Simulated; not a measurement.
# Angle-resolved view of monolayer LaTe2, part 3 of 3

How far below the vacuum do the levels of monolayer LaTe2 lie, and where along the normal do they sit?

DFT, PBEsol+U, plane-wave PAW, default files, scalar-relativistic (the session's first sound run).

So far, work function, upper face (eV): step 3 (relaxing the atoms) 4.70; step 4 (layer-resolved bands, DOS and potential) 4.70.

**5. With spin–orbit coupling**

This step: DFT, PBEsol+U, plane-wave PAW, default files, with spin-orbit coupling.

Spin–orbit coupling splits and shifts levels of heavy atoms, so the bands are solved again with spinors.

input.yaml

```yaml
crystal:
  lattice:
    - [4.556, 0.0, 0.0]
    - [0.0, 4.556, 0.0]
    - [0.0, 0.0, 21.643424]
  atoms:
    - { symbol: Te, position: [0.0, 0.5, 0.6535157332] }
    - { symbol: La, position: [0.5, 0.0, 0.6115439843] }
    - { symbol: Te, position: [0.5, 0.5, 0.5] }
    - { symbol: Te, position: [0.0, 0.0, 0.5] }
    - { symbol: La, position: [0.0, 0.5, 0.3884560157] }
    - { symbol: Te, position: [0.5, 0.0, 0.3464842668] }
kpoints:
  mp_grid: { grid: [6, 6, 1] }
  band_path:
    path: [[0.5, 0.5, 0.0], [0.0, 0.0, 0.0], [0.5, 0.0, 0.0], [0.5, 0.5, 0.0]]
    npoints: 20
scf:
  occupations: { method: fermi_dirac, width: 0.02 }
  n_extra_bands: 24
hamiltonian:
  xc: pbesol
  pseudopotentials: { kind: paw_fr }
  hubbard: [{ species: La, l: f, u_eff: 6 }]
output:
  forces: true
  write_potential: true
  volumetric_format: []
  fatbands: true
magnetization:
  noncollinear: true
  spin_orbit: true
```

Run with:

```sh
$ dft run input.yaml --threads 4 --pin off --max-ram 8192MiB --backend cpu --events-out ev --progress --plain --runs-dir out
```

Numbers of over 12 decimals in the logs are rounded to 6 here.

The program printed:

```text
[...]
non-collinear run that drives no moment, with spin-orbit: no starting moment large enough to seed its density (crystal.atoms[].spin), no starting occupations that ask for one, no magnetisation constraint and no magnetic field, so the semilocal B_xc is pinned to zero
Crystal: 6 atoms, lattice volume = 449.255 Å³
Basis set: ecut = 420 eV, 8777 PW (Γ), exchange–correlation on 64×64×300 points (8 copies of the dense FFT grid, shifted against one another)
Bands: 110, of which v1, the nominal top of the filled ones, is band 86 counted from 1 (85 counted from 0)
Symmetry: 16 space group operations + 16 with time reversal
[...]
k-points: 10 of 36
Projection manifold: j_resolved (fully-relativistic pseudo-atomic orbitals)
[...]
SCF iter  10: F=-39956.200090 eV  HF=-39956.200090 eV  |F-HF|=6.08e-9  |Δ(HF+E_count)|=   2.68e-7  Δρ=1.13e-6  dr2=8.04e-9  dr2_m=0.00e0 (ungated)  ethr=1.16e-10  |M|=0.00e0 ∫|m|=0.00e0 μB  |m|>n=0.0e0 m-floor=0.0e0 τ_xc=0.0e0  ⟨swp⟩=30.7  Hψ=10646  notcnv=0
SCF 1 converged in 10 iterations: F = -39956.200090 eV  dr2 = 8.04e-9
[...]
WARN: The output density's exchange-correlation potential varies sharply where the density is thin. Do not read a vacuum level from v_tot or v_xc, or from such a field of the output density. On a cell that repeats whose density bears no net charge and no dipole along the vacuum's axis use v_es (v_loc + v_h of the components); under efield.dipole_correction with no amplitude use v_es + v_field, which holds any externa [...]
SCF converged after 10 iterations
Magnetization: |M| = 0.0000 μB,  M = (+0.0000, +0.0000, +0.0000) μB
Absolute magnetization: 0.0000 μB (∫|m|)
  site 0: m = (+0.0000, +0.0000, +0.0000) μB, |m| = 0.0000 μB  (R = 1.38 Å)
  site 1: m = (+0.0000, +0.0000, +0.0000) μB, |m| = 0.0000 μB  (R = 1.37 Å)
  site 2: m = (+0.0000, +0.0000, +0.0000) μB, |m| = 0.0000 μB  (R = 1.33 Å)
  site 3: m = (+0.0000, +0.0000, +0.0000) μB, |m| = 0.0000 μB  (R = 1.33 Å)
  site 4: m = (+0.0000, +0.0000, +0.0000) μB, |m| = 0.0000 μB  (R = 1.37 Å)
  site 5: m = (+0.0000, +0.0000, +0.0000) μB, |m| = 0.0000 μB  (R = 1.38 Å)
Free energy (F): -39956.200090 eV
[...]
Internal energy: -39956.194167 eV  (E = F + TS)
E sigma→0 (E₀):  -39956.197129 eV
Entropy (-TS):   -0.005923 eV (-0.987 meV/atom)
Fermi energy:    1.845269 eV
[...]
--- Hubbard shell moments (per corrected site; Tr N, ν in electrons; μ in μ_B) ---
  shell 0: Tr N=0.0783  μ_S=(+0.0000, +0.0000, +0.0000)  μ_L=(-0.0000, +0.0000, -0.0000)  μ=(-0.0000, +0.0000, -0.0000)  ν=0.0009 along (-0.000, -0.000, +1.000)
  shell 1: Tr N=0.0783  μ_S=(+0.0000, -0.0000, -0.0000)  μ_L=(+0.0000, -0.0000, -0.0000)  μ=(+0.0000, -0.0000, -0.0000)  ν=0.0009 along (+0.000, +0.000, +1.000)
--- Forces (eV/Å), atoms counted from 1 ---
  atom   1  Te     0.00000000    -0.00000000     0.13712558
  atom   2  La    -0.00000000    -0.00000000     0.08712371
  atom   3  Te     0.00000000    -0.00000000    -0.00000000
  atom   4  Te     0.00000000    -0.00000000     0.00000000
  atom   5  La    -0.00000000     0.00000000    -0.08712371
  atom   6  Te     0.00000000    -0.00000000    -0.13712558
  max |Σ_I F_I| component: 2.78e-17 eV/Å
--- Band table (eV; the first three rows and the last of 10) ---
  k-point 0: bands = [... 82 lower, 0.9636, 0.9636, 2.0545, 2.0545, 2.3746, 2.3746, 2.8838, 2.8838, ... 20 higher]
  k-point 1: bands = [... 82 lower, 0.8060, 0.8060, 1.8359, 1.8359, 2.2909, 2.2909, 2.6449, 2.6449, ... 20 higher]
  k-point 2: bands = [... 82 lower, 0.7212, 0.7212, 1.0851, 1.0851, 1.3339, 1.3339, 3.3945, 3.3945, ... 20 higher]
  k-point 9: bands = [... 82 lower, 0.5481, 0.5481, 3.8368, 3.8368, 3.8368, 3.8368, 4.2675, 4.2675, ... 20 higher]
Occupation matrices written to <dir>
```

It took 8.8 min on 4 threads of Arm Neoverse V1, shared host; peak memory 6.9 GiB.

This step gave:

| Item | Value |
| --- | --- |
| free energy | -39956.2001 eV |
| energy at zero smearing | -39956.1971 eV |
| smearing term TS | 0.005923 eV |
| Fermi energy | 1.845 eV |
| work function, upper face | 4.773 eV |
| work function, lower face | 4.773 eV |

Electronic bands along the path, in eV, zero at the Fermi level; # counts the bands kept:

```
  point    #19    #20    #21    #22    #23    #24   #25   #26
      M  -1.30  -1.30   1.99   1.99   1.99   1.99  2.42  2.42
halfway  -1.34  -1.34  -0.68  -0.68   1.44   1.44  1.79  1.79
      Γ  -0.88  -0.88   0.21   0.21   0.53   0.53  1.04  1.04
halfway  -0.99  -0.99  -0.45  -0.45  -0.15  -0.15  1.29  1.29
      X  -1.80  -1.80  -0.60  -0.60  -0.60  -0.60  1.80  1.80
halfway  -0.78  -0.78   0.44   0.44   0.46   0.46  1.95  1.95
      M  -1.30  -1.30   1.99   1.99   1.99   1.99  2.42  2.42
```

The two runs compared:

```
                      quantity  this run  base run  difference
work function, upper face (eV)    4.7733    4.6985      0.0748
work function, lower face (eV)    4.7733    4.6985      0.0748
```

The two runs differ clearly in the work function, upper face: 4.77 eV against 4.70 eV.

**6. Maps in the surface zone**

This step: DFT, PBEsol+U, plane-wave PAW, default files, scalar-relativistic.

Analysers record intensity over the zone at fixed energy, so the same weights are taken on a square grid of wave vectors.

input.yaml

```yaml
crystal:
  lattice:
    - [4.556, 0.0, 0.0]
    - [0.0, 4.556, 0.0]
    - [0.0, 0.0, 21.643424]
  atoms:
    - { symbol: Te, position: [0.0, 0.5, 0.6535157332] }
    - { symbol: La, position: [0.5, 0.0, 0.6115439843] }
    - { symbol: Te, position: [0.5, 0.5, 0.5] }
    - { symbol: Te, position: [0.0, 0.0, 0.5] }
    - { symbol: La, position: [0.0, 0.5, 0.3884560157] }
    - { symbol: Te, position: [0.5, 0.0, 0.3464842668] }
kpoints:
  mp_grid: { grid: [6, 6, 1] }
scf:
  occupations: { method: fermi_dirac, width: 0.02 }
  n_extra_bands: 12
hamiltonian:
  xc: pbesol
  pseudopotentials: { kind: paw }
  hubbard: [{ species: La, l: f, u_eff: 6 }]
output:
  forces: true
  write_potential: true
  volumetric_format: []
  eigenstates:
    kpoints:
      - [0.380031, 0.380031, 0.0]
      - [0.4420279, 0.380031, 0.0]
      - [-0.4959752, 0.380031, 0.0]
      - [-0.4339783, 0.380031, 0.0]
      - [-0.3719814, 0.380031, 0.0]
      - [-0.3099845, 0.380031, 0.0]
      # [... 58 more points ...]
      - [0.0, -0.0619969, 0.0]
      - [0.0, 0.0, 0.0]
    e_range: [-3.0, 1.5]
    unfold:
      supercell_matrix: [[1, 0, 0], [0, 1, 0], [0, 0, 1]]
      layers:
        axis: 3
        edges: [0.161671, 0.444228, 0.444328, 0.555672, 0.555772, 0.838329]
```

The program printed:

```text
[...]
Crystal: 6 atoms, lattice volume = 449.255 Å³
Basis set: ecut = 420 eV, 8777 PW (Γ), exchange–correlation on 64×64×300 points (8 copies of the dense FFT grid, shifted against one another)
Bands: 55, of which v1, the nominal top of the filled ones, is band 43 counted from 1 (42 counted from 0)
Symmetry: 16 space group operations
[...]
k-points: 10 of 36
[...]
SCF iter   9: F=-39935.135459 eV  HF=-39935.135459 eV  |F-HF|=8.00e-10  |Δ(HF+E_count)|=   4.63e-9  Δρ=6.81e-7  dr2=2.77e-9  ethr=1.16e-10  ⟨swp⟩=34.8  Hψ=5466  notcnv=0
SCF 1 converged in 9 iterations: F = -39935.135459 eV  dr2 = 2.77e-9
[...]
SCF converged after 9 iterations
Free energy (F): -39935.135459 eV
[...]
Internal energy: -39935.134939 eV  (E = F + TS)
E sigma→0 (E₀):  -39935.135199 eV
Entropy (-TS):   -0.000519 eV (-0.087 meV/atom)
Fermi energy:    1.926806 eV
[...]
--- Forces (eV/Å), atoms counted from 1 ---
  atom   1  Te     0.00000000     0.00000000     0.12500272
  atom   2  La     0.00000000     0.00000000     0.08942119
  atom   3  Te     0.00000000     0.00000000     0.00000000
  atom   4  Te     0.00000000     0.00000000     0.00000000
  atom   5  La    -0.00000000     0.00000000    -0.08942119
  atom   6  Te     0.00000000     0.00000000    -0.12500272
  max |Σ_I F_I| component: 2.52e-29 eV/Å
--- Band table (eV; the first three rows and the last of 10) ---
  k-point 0: bands = [... 39 lower, 0.6008, 0.6942, 0.6942, 2.0469, 2.6239, 2.6239, 3.6028, 3.6642, ... 8 higher]
  k-point 1: bands = [... 39 lower, 0.4007, 0.4339, 0.8357, 2.0337, 2.0357, 2.6307, 3.2548, 3.4532, ... 8 higher]
  k-point 2: bands = [... 39 lower, -0.0059, 0.5932, 0.8548, 0.8982, 1.2281, 3.4071, 3.5264, 3.6885, ... 8 higher]
  k-point 9: bands = [... 39 lower, -0.4655, 0.4973, 0.4973, 3.8406, 3.8406, 4.2541, 4.2541, 4.5312, ... 8 higher]
Occupation matrices written to <dir>
```

The job ended after 29 s (4 threads; peak memory 2.1 GiB; 1.9 min of CPU time).

This step gave:

| Quantity | Value |
| --- | --- |
| free energy | -39935.1355 eV |
| energy at zero smearing | -39935.1352 eV |
| smearing term TS | 5.19e-4 eV |
| Fermi energy | 1.927 eV |
| work function, upper face | 4.699 eV |
| work function, lower face | 4.699 eV |

A(k, E = -0.30 eV), top over kx and ky. Zero: Fermi level; centre [0, 0, 0]; axes [1, 0, 0], [0, 1, 0].

Ten even steps from '0' (0.073 eV⁻¹) to '9' (0.613 eV⁻¹):
```
000001225434522100000
000000245434542000000
000000194434491000000
000001336434633100000
000001224434422100000
100112122626221211001
221321111262111123122
249322111343111223942
554642112424211246455
444446234333432644444
333332642343246233333
444446234333432644444
554642112424211246455
249322111343111223942
221321111262111123122
100112122626221211001
000001224434422100000
000001336434633100000
000000194434491000000
000000245434542000000
000001225434522100000
```
Columns: kx (Å⁻¹) from -0.855 to 0.855; rows upwards: ky (Å⁻¹) from -0.855 to 0.855.

A(k, E = -0.80 eV), top over kx and ky. Zero: Fermi level; centre [0, 0, 0]; axes [1, 0, 0], [0, 1, 0].

Ten even steps from '0' (0.18 eV⁻¹) to '9' (1.22 eV⁻¹):
```
110124644656446421011
100013655888556310001
000012676999676210000
100013655888556310001
211124644656446421112
432346655595556643234
666666555555555666666
457545543323345545754
456545533222335545654
689865532232235568986
589859522343225958985
689865532232235568986
456545533222335545654
457545543323345545754
666666555555555666666
432346655595556643234
211124644656446421112
100013655888556310001
000012676999676210000
100013655888556310001
110124644656446421011
```
Columns: kx (Å⁻¹) from -0.855 to 0.855; rows upwards: ky (Å⁻¹) from -0.855 to 0.855.

Levels are drawn here with a half width of 0.2 eV, so heights of A(k,E) don't compare between steps with other widths.

In the map at -0.30 eV the intensity peaks 0.73 Å⁻¹ from the map's centre (the map runs past the first zone), and 56 % of the points pass 30 % of that peak; the grid step of 0.09 Å⁻¹ is coarse against sharp contours.

**7. Another try**

In this try the input is made faulty on purpose, to show what that does.

This step: DFT, PBEsol+U, plane-wave PAW, default files, scalar-relativistic; changed: crystal.atoms[0].symbol = "te", scf.max_iter = 60.

input.yaml

```yaml
crystal:
  lattice:
    - [4.556, 0.0, 0.0]
    - [0.0, 4.556, 0.0]
    - [0.0, 0.0, 21.643424]
  atoms:
    - { symbol: te, position: [0.0, 0.5, 0.6535157332] }
    - { symbol: La, position: [0.5, 0.0, 0.6115439843] }
    - { symbol: Te, position: [0.5, 0.5, 0.5] }
    - { symbol: Te, position: [0.0, 0.0, 0.5] }
    - { symbol: La, position: [0.0, 0.5, 0.3884560157] }
    - { symbol: Te, position: [0.5, 0.0, 0.3464842668] }
kpoints:
  mp_grid: { grid: [6, 6, 1] }
scf:
  occupations: { method: fermi_dirac, width: 0.02 }
  n_extra_bands: 12
  max_iter: 60
hamiltonian:
  xc: pbesol
  pseudopotentials: { kind: paw }
  hubbard: [{ species: La, l: f, u_eff: 6 }]
output:
  forces: true
  write_potential: true
  volumetric_format: []
  dos:
    projected: true
    de: 0.05
    e_range: [-30, 12]
    method: { smearing: { sigma: 0.12, scheme: gaussian } }
```

The program printed:

```text
Error: YAML parse error: error: line 7 column 17: `te` is not an element symbol (H … Og, case-exact)
 --> <input>:7:17
  |
5 |     - [0.0, 0.0, 21.643424]
6 |   atoms:
7 |     - { symbol: te, position: [0.0, 0.5, 0.6535157332] }
  |                 ^ `te` is not an element symbol (H … Og, case-exact)
8 |     - { symbol: La, position: [0.5, 0.0, 0.6115439843] }
9 |     - { symbol: Te, position: [0.5, 0.5, 0.5] }
  |
```

Run time: 0.02 s. Hardware: 4 threads; peak memory 0.02 GiB.

The run ended with an error.

The program's message: “Error: YAML parse error: error: line 7 column 17: `te` is not an element symbol (H … Og, case-exact)”

The change that led to it: crystal.atoms[0].symbol = "te".

**8. Summary of results**

| Quantity | Value |
| --- | --- |
| work function | 4.70 eV |

In words: The Fermi level of monolayer LaTe2 lies 4.70 eV below the vacuum. At 21.2 eV the valence spectrum has its highest listed peaks within 10.8 eV at 1.1 eV (Te 5p), 1.4 eV (Te 5p), 2.4 eV (Te 5p), 3.1 eV (Te 5p) and 3.2 eV (Te 5p). At 1486.7 eV the valence spectrum has its highest listed peaks within 13 eV at 1.1 eV (Te 5p), 1.4 eV (Te 5p), 2.4 eV (Te 5p), 4.2 eV (Te 5p) and 10.2 eV (Te 5s), and the deeper La 5p line at 17.3 eV is higher still (without the spin–orbit splitting that a measurement shows). The shell named is the one with most of the intensity, cross sections included, not always the one with most states there. With spin-orbit coupling on, the work function moves from 4.70 to 4.77 eV. The in-plane lattice is the parent's, not this functional's own. Small or evenly spaced maxima in the DOS and spectra can be ripples of the k-mesh.

[Logs are printed without paths, hosts, clocks, repeated set-up lines and the standing remarks that a program may print on its own settings, such as how far it seeks lower states.]

[Hosts, paths, dates, database ids (printed as entryN), source tags and the programs' standing remarks are cut or masked in the printed files.]

[Maps of the electrostatic potential energy from the program leave out the sawtooth potential of an applied field or a dipole correction, so their vacuum need not be flat; work functions include it.]
